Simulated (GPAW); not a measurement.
# BaO (Fm-3m): refractive index against wavelength

The refractive index of BaO (Fm-3m) below the direct gap (1.78 eV on the mesh) is read from one computed spectrum, n = √(Re ε).

Symmetry: Fm-3m, No. 225, cubic system. The conventional cell has a = 5.500 Å, b = 5.500 Å, c = 5.500 Å, α = 90.00°, β = 90.00°, γ = 90.00°. Ba on site a is surrounded by 6 O at 2.75 Å. O on site b has 6 Ba at 2.75 Å as nearest neighbours.

Method: GPAW 26.7.0, LDA, RPA, k-mesh 16×16×16, local fields up to 80 eV, Lorentzian half width 0.1 eV.

Launch of the response step: `OMP_NUM_THREADS=1 python df.py`. The run took 1.9 min, its band step included, on 1 thread of Arm Neoverse V2, with other jobs on the host.

| wavelength (nm) | photon energy E (eV) | n |
| --- | --- | --- |
| 3000 | 0.413 | 2.0498 |
| 2000 | 0.620 | 2.0550 |
| 1550 | 0.800 | 2.0616 |
| 1310 | 0.946 | 2.0685 |
| 1064 | 1.165 | ? |

In the single-oscillator model n² − 1 = E₀E_d/(E₀² − E²), so 1/(n² − 1) = E₀/E_d − E²/(E₀E_d) is linear in E².

Working, on the rows shown:

| x = E² (eV²) | y = 1/(n² − 1) |
| --- | --- |
| 0.170801 | 0.312336 |
| 0.384302 | 0.310268 |
| 0.639837 | 0.307674 |
| 0.895757 | 0.305 |

Means: x̄ = 0.52267, ȳ = 0.30882. Σ(x − x̄)(y − ȳ) = -0.002997, Σ(x − x̄)² = 0.2959. Slope = -0.002997 / 0.2959 = -0.01013; intercept = ȳ − slope · x̄ = 0.31411. Turned back into n, the line misses the rows shown by at most 0.00012.

Question: What does the fit predict for the withheld row, and how well does it do?

Answer: At x = 1.3578 the line gives y = 0.30036, that is 2.0807. The run gave 2.0819, so the extrapolation is off by 0.0012, 4 % of the range in the table.

Refitted with all rows, the slope is -0.01048 and the intercept 0.31427. These give E₀ = √(intercept/−slope) = 5.48 eV and E_d = E₀/intercept = 17.4 eV; E₀ is 3.1 times the direct gap. The electronic limit at long wavelengths, without lattice vibrations, is n = √(1 + 1/intercept) = 2.045. The cell comes from an older database entry, whose edges can be off by a per cent or so. Excitons are left out; LDA gaps are as a rule too small. The values come from a sum over the points of one k-mesh and carry its error, which grows as the direct gap shrinks. This version of GPAW has incomplete matrix elements in the optical limit, which can lower ε − 1 by up to a tenth where first-row anions or d states rule. Spin-orbit coupling is left out.
